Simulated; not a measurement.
## BeH2 (Ibam): Zr_Be, q = +2

One charge state (+2) of a substitutional impurity in BeH2 (Ibam), run in a cell of 72 host atoms with 1 Be taken out and 1 Zr put in.

Main program and level: unnamed code; plane-wave PAW DFT, PBEsol; relaxation and single points of a defect supercell at fixed charge in a uniform background.

**1. Set-up**

The cell holds 72 atoms: 23 Be, 1 Zr and 48 H. Its edges and angles: a = 11.555 Å, b = 8.530 Å, c = 9.625 Å, α = 78.8°, β = 46.4°, γ = 54.8°. It derives from BeH2 (space group Ibam). Nearest the centre at fractional (0.125, 0.625, 0.875): Zr5 at 0.00 Å, H37 at 1.44 Å, H65 at 1.44 Å, H33 at 1.44 Å, H28 at 1.44 Å, Be10 at 2.44 Å, Be21 at 2.44 Å, Be20 at 2.44 Å. The cell carries charge +2.

Screening for the image-charge correction: ε∞ = (3.63, 3.74, 3.59), ε0 = (4.37, 5.16, 5.26), computed on the host (DFPT, PBEsol).

The cell's shortest repeat is 8.0 Å.

**2. Relaxation, PBEsol**

Each atom starts 0.08 Å or so off its site in a random direction: a symmetric start keeps its symmetry, and would miss off-centre moves and Jahn–Teller distortions. Forces are taken at the zone centre alone. The cell holds 2 electrons fewer than the neutral one, with a uniform background that keeps it neutral on the whole.

Input file qp2.relax/input.yaml:

```yaml
crystal:
  lattice:
    - [0.0, 8.75735956, 7.53777216]
    - [3.99332615, 0.0, 7.53777216]
    - [3.99332615, 8.75735956, 0.0]
  atoms:
    - { symbol: Be, position: [0.125, 0.625, 0.375] }
    - { symbol: Be, position: [0.375, 0.875, 0.625] }
    - { symbol: Be, position: [0.625, 0.125, 0.875] }
    - { symbol: Be, position: [0.875, 0.375, 0.125] }
    - { symbol: Zr, position: [0.125, 0.625, 0.875] }
    - { symbol: Be, position: [0.375, 0.875, 0.125] }
    - { symbol: Be, position: [0.625, 0.125, 0.375] }
    - { symbol: Be, position: [0.875, 0.375, 0.625] }
    - { symbol: Be, position: [0.02468412, 0.47531588, 0.64340938] }
    - { symbol: Be, position: [0.27468412, 0.72531588, 0.89340938] }
    - { symbol: Be, position: [0.52468412, 0.97531588, 0.14340938] }
    - { symbol: Be, position: [0.77468412, 0.22531588, 0.39340938] }
    - { symbol: Be, position: [0.14340938, 0.35659062, 0.02468412] }
    - { symbol: Be, position: [0.39340938, 0.60659062, 0.27468412] }
    - { symbol: Be, position: [0.64340938, 0.85659062, 0.52468412] }
    - { symbol: Be, position: [0.89340938, 0.10659062, 0.77468412] }
    - { symbol: Be, position: [0.10659062, 0.89340938, 0.22531588] }
    - { symbol: Be, position: [0.35659062, 0.14340938, 0.47531588] }
    - { symbol: Be, position: [0.60659062, 0.39340938, 0.72531588] }
    - { symbol: Be, position: [0.85659062, 0.64340938, 0.97531588] }
    - { symbol: Be, position: [0.22531588, 0.77468412, 0.60659062] }
    - { symbol: Be, position: [0.47531588, 0.02468412, 0.85659062] }
    - { symbol: Be, position: [0.72531588, 0.27468412, 0.10659062] }
    - { symbol: Be, position: [0.97531588, 0.52468412, 0.35659062] }
    - { symbol: H, position: [0.16190418, 0.99209117, 0.24854513] }
    - { symbol: H, position: [0.41190418, 0.24209117, 0.49854513] }
    - { symbol: H, position: [0.66190418, 0.49209117, 0.74854513] }
    - { symbol: H, position: [0.91190418, 0.74209117, 0.99854513] }
    - { symbol: H, position: [0.00790883, 0.83809582, 0.40254049] }
    - { symbol: H, position: [0.25790883, 0.08809582, 0.65254049] }
    - { symbol: H, position: [0.50790883, 0.33809582, 0.90254049] }
    - { symbol: H, position: [0.75790883, 0.58809582, 0.15254049] }
    - { symbol: H, position: [0.24854513, 0.59745951, 0.66190418] }
    - { symbol: H, position: [0.49854513, 0.84745951, 0.91190418] }
    - { symbol: H, position: [0.74854513, 0.09745951, 0.16190418] }
    - { symbol: H, position: [0.99854513, 0.34745951, 0.41190418] }
    - { symbol: H, position: [0.09745951, 0.74854513, 0.99209117] }
    - { symbol: H, position: [0.34745951, 0.99854513, 0.24209117] }
    - { symbol: H, position: [0.59745951, 0.24854513, 0.49209117] }
    - { symbol: H, position: [0.84745951, 0.49854513, 0.74209117] }
    - { symbol: H, position: [0.21958051, 0.78041949, 0.46069034] }
    - { symbol: H, position: [0.46958051, 0.03041949, 0.71069034] }
    - { symbol: H, position: [0.71958051, 0.28041949, 0.96069034] }
    - { symbol: H, position: [0.96958051, 0.53041949, 0.21069034] }
    - { symbol: H, position: [0.21069034, 0.28930966, 0.46958051] }
    - { symbol: H, position: [0.46069034, 0.53930966, 0.71958051] }
    - { symbol: H, position: [0.71069034, 0.78930966, 0.96958051] }
    - { symbol: H, position: [0.96069034, 0.03930966, 0.21958051] }
    - { symbol: H, position: [0.03041949, 0.46958051, 0.78930966] }
    - { symbol: H, position: [0.28041949, 0.71958051, 0.03930966] }
    - { symbol: H, position: [0.53041949, 0.96958051, 0.28930966] }
    - { symbol: H, position: [0.78041949, 0.21958051, 0.53930966] }
    - { symbol: H, position: [0.03930966, 0.96069034, 0.78041949] }
    - { symbol: H, position: [0.28930966, 0.21069034, 0.03041949] }
    - { symbol: H, position: [0.53930966, 0.46069034, 0.28041949] }
    - { symbol: H, position: [0.78930966, 0.71069034, 0.53041949] }
    - { symbol: H, position: [0.15254049, 0.50145487, 0.25790883] }
    - { symbol: H, position: [0.40254049, 0.75145487, 0.50790883] }
    - { symbol: H, position: [0.65254049, 0.00145487, 0.75790883] }
    - { symbol: H, position: [0.90254049, 0.25145487, 0.00790883] }
    - { symbol: H, position: [0.00145487, 0.65254049, 0.58809582] }
    - { symbol: H, position: [0.25145487, 0.90254049, 0.83809582] }
    - { symbol: H, position: [0.50145487, 0.15254049, 0.08809582] }
    - { symbol: H, position: [0.75145487, 0.40254049, 0.33809582] }
    - { symbol: H, position: [0.24209117, 0.41190418, 0.84745951] }
    - { symbol: H, position: [0.49209117, 0.66190418, 0.09745951] }
    - { symbol: H, position: [0.74209117, 0.91190418, 0.34745951] }
    - { symbol: H, position: [0.99209117, 0.16190418, 0.59745951] }
    - { symbol: H, position: [0.08809582, 0.25790883, 0.00145487] }
    - { symbol: H, position: [0.33809582, 0.50790883, 0.25145487] }
    - { symbol: H, position: [0.58809582, 0.75790883, 0.50145487] }
    - { symbol: H, position: [0.83809582, 0.00790883, 0.75145487] }
  host:
    repeats: [1, 1, 1]
    atoms:
      - { symbol: Be, position: [0.125, 0.625, 0.375] }
      - { symbol: Be, position: [0.375, 0.875, 0.625] }
      # ... 70 more atoms of the perfect host
total_charge: 2
basis:
  ecutwfc: 420
  xc_grid: 2
hamiltonian:
  xc: pbesol
kpoints:
  mp_grid: { grid: [1, 1, 1] }
scf:
  occupations: { method: fixed }
  max_iter: 80
output:
  forces: true
  charged_corrections:
    epsilon: [3.63, 3.74, 3.59]
    static_epsilon: [4.37, 5.16, 5.26]
    defect_position: [0.125, 0.625, 0.875]
relax:
  f_tol: 0.02
  max_steps: 80
  random_displacement: { amplitude: 0.08, seed: 4190 }
checkpoint:
  write: "../qp2.relax.run"
  compress: false
  write_wavefunctions: true
  write_every: 100000
```

The run is started by

```
$ dft run input.yaml --threads 2 --pin off --max-ram 3768MiB --backend cpu --events-out ev --progress --plain --runs-dir out
```

Numbers of over 12 decimals in the logs are rounded to 6 here.

Output:

```text
[... repeated set-up lines and file paths are left out, and long positions are rounded to six places ...]
Engine: dft, aarch64-unknown-linux-gnu
Pseudopotentials: kind: paw
Pseudopotential: Be, paw, valence charge 2, recommended cutoff 420 eV (normal), Be.paw
Pseudopotential: Zr, paw, valence charge 12, recommended cutoff 420 eV (normal), Zr.paw
Pseudopotential: H, paw, valence charge 1, recommended cutoff 420 eV (normal), H.paw
Functional definition: PBEsol
  exchange = pbesol_x
  correlation = pbesol_c
Crystal: 72 atoms, lattice volume = 527.207 Å³
Basis set: ecut = 420 eV, 10305 PW (Γ), exchange–correlation on 160×120×144 points (8 copies of the dense FFT grid, shifted against one another)
Bands: 124, of which v1, the nominal top of the filled ones, is band 52 counted from 1 (51 counted from 0)
Symmetry: 1 space group operations
k-points: 1
Non-local potential: Be, projectors of the file, l = 0: 2, l = 1: 2, l = 2: 1
Non-local potential: Zr, projectors of the file, l = 0: 3, l = 1: 2, l = 2: 2, l = 3: 2
Non-local potential: H, projectors of the file, l = 0: 2, l = 1: 1
PAW form: soft (Blöchl's): semilocal exchange-correlation on the pseudo side does not see the compensation charge
PAW frozen core: Be, regenerated for the run's functional, and the local potential with it (the file was generated under x = pbe(κ = 0.804, μ = 0.219515), c = pbe(β = 0.066725))
PAW frozen core: Zr, regenerated for the run's functional, and the local potential with it (the file was generated under x = pbe(κ = 0.804, μ = 0.219515), c = pbe(β = 0.066725))
PAW one-centre angular grid: Be, 110 points (default); XC on 64 Gauss nodes
PAW one-centre angular grid: Zr, 590 points (default); XC on 64 Gauss nodes
PAW one-centre angular grid: H, 110 points (default); XC on 64 Gauss nodes
Initial density: superposition of atomic densities (neutral atoms scaled as one to the charged cell's electrons: chi_scale 0, normalization atom), corrected by the library's trained network
Initial wavefunctions: pseudopotential atomic-orbital guess
Functional: x = pbesol(κ = 0.804, μ = 0.123457), c = pbesol(β = 0.046)
SCF iter   1: F=—  HF=-6952.515576 eV  |F-HF|=—  |Δ(HF+E_count)|=         —  Δρ=1.12e-2  dr2=8.40e-1  ethr=1.77e-3  ⟨swp⟩=5.0  Hψ=449  notcnv=0  defer=70
preconditioner: auto → Resta (q_TF=auto, 2.082 Å⁻¹)  ε∞=2.8  [insulator: Δε(μ)=1.360 eV  Ē_g=11.877 eV  n_scr=78 (ndim 8)  ℏωp=15.8 eV  f_vac=0.000  ε∞_Penn≈2.8]
SCF iter   2: F=—  HF=-6952.273751 eV  |F-HF|=—  |Δ(HF+E_count)|=   2.42e-1  Δρ=4.74e-3  dr2=1.64e-1  ethr=8.08e-4  ⟨swp⟩=2.0  Hψ=185  notcnv=0  defer=70
SCF iter   3: F=—  HF=-6952.242400 eV  |F-HF|=—  |Δ(HF+E_count)|=   3.14e-2  Δρ=1.71e-3  dr2=2.12e-2  ethr=1.57e-4  ⟨swp⟩=2.0  Hψ=94  notcnv=0  defer=70
SCF iter   4: F=—  HF=-6952.240415 eV  |F-HF|=—  |Δ(HF+E_count)|=   1.98e-3  Δρ=5.65e-4  dr2=2.46e-3  ethr=2.04e-5  ⟨swp⟩=3.0  Hψ=186  notcnv=0  defer=70
SCF iter   5: F=—  HF=-6952.240791 eV  |F-HF|=—  |Δ(HF+E_count)|=   3.76e-4  Δρ=1.34e-4  dr2=1.10e-4  ethr=2.36e-6  ⟨swp⟩=2.0  Hψ=89  notcnv=0  defer=70
SCF iter   6: F=-6952.240876 eV  HF=-6952.240871 eV  |F-HF|=5.07e-6  |Δ(HF+E_count)|=   8.01e-5  Δρ=2.75e-5  dr2=4.39e-6  ethr=9.62e-9  ⟨swp⟩=2.0  Hψ=319  notcnv=0
SCF 1 converged in 6 iterations: F = -6952.240876 eV  dr2 = 4.39e-6
  greatest PAW one-centre occupation: 0.998 electrons in one spin orbital (limit 2), on the Zr atom at site 4 (counted from 0), in its partial waves of l = 0
relax step   1: F+E_penalty+E_count = -6952.24087612 eV  Δ(F+E_penalty+E_count) = +0.000e0 eV  max|allowed force component| = 6.160e0 eV/Å  Δτ_max = 0.0000 Å  (6 SCF iters, dr2 threshold 1.00e-5 eV, accepted)
[... the SCF cycles and remarks between the steps are left out from here to the last step ...]
relax step   2: F+E_penalty+E_count = -6958.75824249 eV  Δ(F+E_penalty+E_count) = -6.517e0 eV  max|allowed force component| = 2.415e0 eV/Å  Δτ_max = 0.1961 Å  (5 SCF iters, dr2 threshold 1.00e-4 eV, accepted)
relax step   3: F+E_penalty+E_count = -6961.72279965 eV  Δ(F+E_penalty+E_count) = -2.965e0 eV  max|allowed force component| = 6.065e-1 eV/Å  Δτ_max = 0.1948 Å  (5 SCF iters, dr2 threshold 1.00e-4 eV, accepted)
relax step   4: F+E_penalty+E_count = -6962.34325788 eV  Δ(F+E_penalty+E_count) = -6.205e-1 eV  max|allowed force component| = 3.446e-1 eV/Å  Δτ_max = 0.1928 Å  (5 SCF iters, dr2 threshold 2.32e-5 eV, accepted)
relax step   5: F+E_penalty+E_count = -6962.59942652 eV  Δ(F+E_penalty+E_count) = -2.562e-1 eV  max|allowed force component| = 2.318e-1 eV/Å  Δτ_max = 0.2000 Å  (6 SCF iters, dr2 threshold 7.49e-6 eV, accepted)
relax step   6: F+E_penalty+E_count = -6962.74452469 eV  Δ(F+E_penalty+E_count) = -1.451e-1 eV  max|allowed force component| = 5.923e-1 eV/Å  Δτ_max = 0.1910 Å  (6 SCF iters, dr2 threshold 1.73e-5 eV, accepted)
relax step   7: F+E_penalty+E_count = -6962.82012166 eV  Δ(F+E_penalty+E_count) = -7.560e-2 eV  max|allowed force component| = 2.020e-1 eV/Å  Δτ_max = 0.2000 Å  (5 SCF iters, dr2 threshold 1.00e-4 eV, accepted)
relax step   8: F+E_penalty+E_count = -6962.89509150 eV  Δ(F+E_penalty+E_count) = -7.497e-2 eV  max|allowed force component| = 3.645e-1 eV/Å  Δτ_max = 0.1948 Å  (6 SCF iters, dr2 threshold 4.75e-6 eV, accepted)
relax step   9: F+E_penalty+E_count = -6963.00066055 eV  Δ(F+E_penalty+E_count) = -1.056e-1 eV  max|allowed force component| = 4.015e-1 eV/Å  Δτ_max = 0.1948 Å  (5 SCF iters, dr2 threshold 1.55e-5 eV, accepted)
relax step  10: F+E_penalty+E_count = -6963.10602380 eV  Δ(F+E_penalty+E_count) = -1.054e-1 eV  max|allowed force component| = 2.248e-1 eV/Å  Δτ_max = 0.1949 Å  (5 SCF iters, dr2 threshold 1.00e-4 eV, accepted)
relax step  11: F+E_penalty+E_count = -6963.15468793 eV  Δ(F+E_penalty+E_count) = -4.866e-2 eV  max|allowed force component| = 4.748e-1 eV/Å  Δτ_max = 0.1947 Å  (5 SCF iters, dr2 threshold 1.58e-5 eV, accepted)
relax step  12: F+E_penalty+E_count = -6963.20863567 eV  Δ(F+E_penalty+E_count) = -5.395e-2 eV  max|allowed force component| = 1.122e-1 eV/Å  Δτ_max = 0.2000 Å  (5 SCF iters, dr2 threshold 7.06e-5 eV, accepted)
relax step  13: F+E_penalty+E_count = -6963.22585897 eV  Δ(F+E_penalty+E_count) = -1.722e-2 eV  max|allowed force component| = 1.308e-1 eV/Å  Δτ_max = 0.1132 Å  (6 SCF iters, dr2 threshold 7.87e-7 eV, accepted)
relax step  14: F+E_penalty+E_count = -6963.22623237 eV  Δ(F+E_penalty+E_count) = -3.734e-4 eV  max|allowed force component| = 4.131e-1 eV/Å  Δτ_max = 0.2000 Å  (6 SCF iters, dr2 threshold 1.07e-6 eV, accepted)
relax step  15: F+E_penalty+E_count = -6963.24481063 eV  Δ(F+E_penalty+E_count) = -1.858e-2 eV  max|allowed force component| = 5.116e-2 eV/Å  Δτ_max = 0.0597 Å  (4 SCF iters, dr2 threshold 1.00e-4 eV, accepted)
relax step  16: F+E_penalty+E_count = -6963.24482903 eV  Δ(F+E_penalty+E_count) = -1.840e-5 eV  max|allowed force component| = 4.922e-2 eV/Å  Δτ_max = 0.0000 Å  (5 SCF iters, accepted)
relax step  17: F+E_penalty+E_count = -6963.24508834 eV  Δ(F+E_penalty+E_count) = -2.593e-4 eV  max|allowed force component| = 8.782e-2 eV/Å  Δτ_max = 0.2000 Å  (7 SCF iters, accepted)
relax step  18: F+E_penalty+E_count = -6963.25522831 eV  Δ(F+E_penalty+E_count) = -1.014e-2 eV  max|allowed force component| = 4.353e-2 eV/Å  Δτ_max = 0.0670 Å  (5 SCF iters, dr2 threshold 7.14e-6 eV, accepted)
relax step  19: F+E_penalty+E_count = -6963.25153231 eV  Δ(F+E_penalty+E_count) = +3.696e-3 eV  max|allowed force component| = 1.679e-1 eV/Å  Δτ_max = 0.2000 Å  (6 SCF iters, dr2 threshold 4.66e-7 eV, rejected (line search))
relax step  20: F+E_penalty+E_count = -6963.25923793 eV  Δ(F+E_penalty+E_count) = -4.010e-3 eV  max|allowed force component| = 2.419e-2 eV/Å  Δτ_max = 0.0971 Å  (6 SCF iters, accepted)
relax step  21: F+E_penalty+E_count = -6963.26151353 eV  Δ(F+E_penalty+E_count) = -2.276e-3 eV  max|allowed force component| = 4.804e-2 eV/Å  Δτ_max = 0.0983 Å  (6 SCF iters, accepted)
relax step  22: F+E_penalty+E_count = -6963.26226090 eV  Δ(F+E_penalty+E_count) = -7.474e-4 eV  max|allowed force component| = 6.587e-2 eV/Å  Δτ_max = 0.1463 Å  (6 SCF iters, dr2 threshold 7.12e-7 eV, accepted)
relax step  23: F+E_penalty+E_count = -6963.26390602 eV  Δ(F+E_penalty+E_count) = -1.645e-3 eV  max|allowed force component| = 2.728e-2 eV/Å  Δτ_max = 0.0291 Å  (5 SCF iters, dr2 threshold 4.34e-6 eV, accepted)
relax step  24: F+E_penalty+E_count = -6963.25880693 eV  Δ(F+E_penalty+E_count) = +5.099e-3 eV  max|allowed force component| = 1.147e-1 eV/Å  Δτ_max = 0.0883 Å  (7 SCF iters, rejected (line search))
relax step  25: F+E_penalty+E_count = -6963.26486951 eV  Δ(F+E_penalty+E_count) = -9.635e-4 eV  max|allowed force component| = 1.288e-2 eV/Å  Δτ_max = 0.0235 Å  (6 SCF iters, accepted)
SCF iter   1: F=—  HF=-6963.267894 eV  |F-HF|=—  |Δ(HF+E_count)|=         —  Δρ=1.75e-3  dr2=1.00e-2  ethr=1.02e-4  ⟨swp⟩=4.0  Hψ=220  notcnv=0  defer=70
SCF iter   2: F=—  HF=-6963.265953 eV  |F-HF|=—  |Δ(HF+E_count)|=   1.94e-3  Δρ=9.14e-4  dr2=2.74e-3  ethr=9.61e-6  ⟨swp⟩=1.0  Hψ=132  notcnv=0  defer=70
SCF iter   3: F=—  HF=-6963.265237 eV  |F-HF|=—  |Δ(HF+E_count)|=   7.16e-4  Δρ=4.30e-5  dr2=1.97e-5  ethr=2.63e-6  ⟨swp⟩=2.0  Hψ=105  notcnv=0  defer=68
SCF iter   4: F=—  HF=-6963.265266 eV  |F-HF|=—  |Δ(HF+E_count)|=   2.91e-5  Δρ=2.07e-5  dr2=4.34e-6  ethr=1.89e-8  ⟨swp⟩=2.0  Hψ=109  notcnv=0  defer=67
SCF iter   5: F=—  HF=-6963.265266 eV  |F-HF|=—  |Δ(HF+E_count)|=   2.74e-7  Δρ=6.72e-6  dr2=2.66e-7  ethr=4.17e-9  ⟨swp⟩=3.0  Hψ=110  notcnv=0  defer=67
SCF iter   6: F=-6963.265266 eV  HF=-6963.265266 eV  |F-HF|=3.39e-9  |Δ(HF+E_count)|=   1.29e-7  Δρ=1.68e-6  dr2=2.05e-8  ethr=9.62e-11  ⟨swp⟩=3.0  Hψ=232  notcnv=0
SCF 26 converged in 6 iterations: F = -6963.265266 eV  dr2 = 2.05e-8
relax step  26: F+E_penalty+E_count = -6963.26526619 eV  Δ(F+E_penalty+E_count) = -3.967e-4 eV  max|allowed force component| = 1.365e-2 eV/Å  Δτ_max = 0.0456 Å  (6 SCF iters, accepted)
NSCF: frozen V_eff on 1 k-points
the band table was solved once a step of the walk had ended and its energy, with any forces and stress, was formed, with the checks that follow a solve (847 applications of the Hamiltonian). They found nothing against the state; [...]
SCF converged after 6 iterations
Free energy (F): -6963.265266 eV
Harris-Foulkes:  -6963.265266 eV  (|F-HF|=3.39e-9)
Internal energy: -6963.265266 eV  (E = F + TS)
E sigma→0 (E₀):  -6963.265266 eV
Fermi energy:    -0.072378 eV
--- Per-component energies (eV) ---
  E_band       = -521.899037
  E_kinetic    = 1429.901846
  E_local      = -2304.106930  (includes V_loc(G=0)·N_el)
  E_nonlocal   = 257.742124
  E_hartree    = 711.524150
  E_xc         = -1008.544210
  E_vxc        = -1185.644097  (∫ρ·V_xc dr)
  E_paw        = -4239.717143  (= ΣΔE_a)
  E_vpaw       = -142.782045  (= ΣTr[D̂ρ^β])
  E_aug_tail   = -0.061141  (compensation charges beyond the density's cutoff)
  E_ewald      = -1810.388903
  E_core_change = 0.384941  (= ΣΔE_core)
  E_smearing   = -0.000000  (= −TS)
  E_closure    = -0.000000  (closes the sum)
  E_deformation_potential = 19.612481  (in the stress; not in F)
  Σ components = -6963.265266   (vs F -6963.265266, Δ=0.00e0)
--- Forces (eV/Å), atoms counted from 1 ---
  atom   1  Be    -0.00093303     0.00311699    -0.00054049
  atom   2  Be     0.00053328     0.00280588     0.00479057
  [... 2 atoms left out ...]
  atom   5  Zr    -0.00941416    -0.00161083     0.01365013
  [... 4 atoms left out ...]
  atom  10  Be    -0.00012383     0.00434526     0.00165247
  [... 2 atoms left out ...]
  atom  13  Be     0.01149616     0.00319970    -0.00895100
  [... 6 atoms left out ...]
  atom  20  Be     0.00064077    -0.00095761    -0.00435434
  atom  21  Be    -0.00400766     0.00426473    -0.00294510
  [... 6 atoms left out ...]
  atom  28  H      0.00040131    -0.00487731    -0.00208511
  [... 4 atoms left out ...]
  atom  33  H      0.01004372    -0.00178662    -0.00246880
  [... 3 atoms left out ...]
  atom  37  H     -0.00197652    -0.00168688    -0.00000697
  [... 15 atoms left out ...]
  atom  53  H     -0.00890274     0.00386122    -0.00121571
  [... 11 atoms left out ...]
  atom  65  H     -0.00593554     0.00142578    -0.00549225
  [... 7 atoms left out ...]
  max |Σ_I F_I| component: 7.75e-5 eV/Å
--- Charged-cell corrections in eV (Makov–Payne, q = +2.000 e, ε = [4.370, 5.160, 5.260]) ---
  F (periodic)     = -6963.265266  (uncorrected; the corrections below are reported, never added to it)
  E_corr1          = +2.077756  (monopole, q²α_M/2ε̄L, of the cell on which ε is isotropic)
  F Makov-Payne    = -6961.187510  (F + E_corr1; no measured alignment; for a localised charge, not one spread in a band: unchecked)
  no potential alignment in this run, which stands beside a crystal: run the host's input off dft write-host-input, and read the two finished runs by dft place-levels (neither reads a slab, a wire or a sheet, whose cell leaves a vacuum)
--- Band table (eV) ---
  k-point 0: bands = ["-47.7610", "-25.9299", "-25.8457", "-25.8135", [... 116 left out ...] "12.7201", "12.7670", "12.9518", "13.0460"]
--- Relaxed structure (26 steps of the walk, 24 accepted, 0 SCFs on fresh bases) ---
  F+E_penalty+E_count = -6963.26526619 eV   max|allowed force component| = 1.365e-2 eV/Å
  atoms:
    - { symbol: Be, position: [0.125292, 0.634201, 0.371044] }
    - { symbol: Be, position: [0.375059, 0.867964, 0.634751] }
    [... 2 atoms left out ...]
    - { symbol: Zr, position: [0.225061, 0.572002, 0.768780] }
    [... 4 atoms left out ...]
    - { symbol: Be, position: [0.246273, 0.768372, 0.924915] }
    [... 2 atoms left out ...]
    - { symbol: Be, position: [0.132065, 0.330018, 0.055297] }
    [... 6 atoms left out ...]
    - { symbol: Be, position: [0.864820, 0.647009, 0.982958] }
    - { symbol: Be, position: [0.232426, 0.788797, 0.553046] }
    [... 6 atoms left out ...]
    - { symbol: H, position: [0.937552, 0.722369, 1.012165] }
    [... 4 atoms left out ...]
    - { symbol: H, position: [0.266965, 0.596628, 0.541857] }
    [... 3 atoms left out ...]
    - { symbol: H, position: [0.081935, 0.791720, 0.978994] }
    [... 15 atoms left out ...]
    - { symbol: H, position: [0.037948, 0.884844, 0.774195] }
    [... 11 atoms left out ...]
    - { symbol: H, position: [0.214159, 0.362194, 0.864694] }
    [... 7 atoms left out ...]
```

Wall time 65 s (2 threads of Arm Neoverse V2, shared host); peak memory 0.65 GiB.

(Continued in part 2 of 3.)

[Logs are printed without paths, hosts, clocks, repeated set-up lines and the standing remarks that a program may print on its own settings, such as how far it seeks lower states.]

[Hosts, paths, dates, database ids (printed as entryN), source tags and the programs' standing remarks are cut or masked in the printed files.]

[A defect's name tells the site on which it was built; relaxed atoms can leave that site.]

[For some hosts the program warned that the k-mesh of the response run may be too coarse for force constants and the static dielectric constant; such warnings are not shown here.]
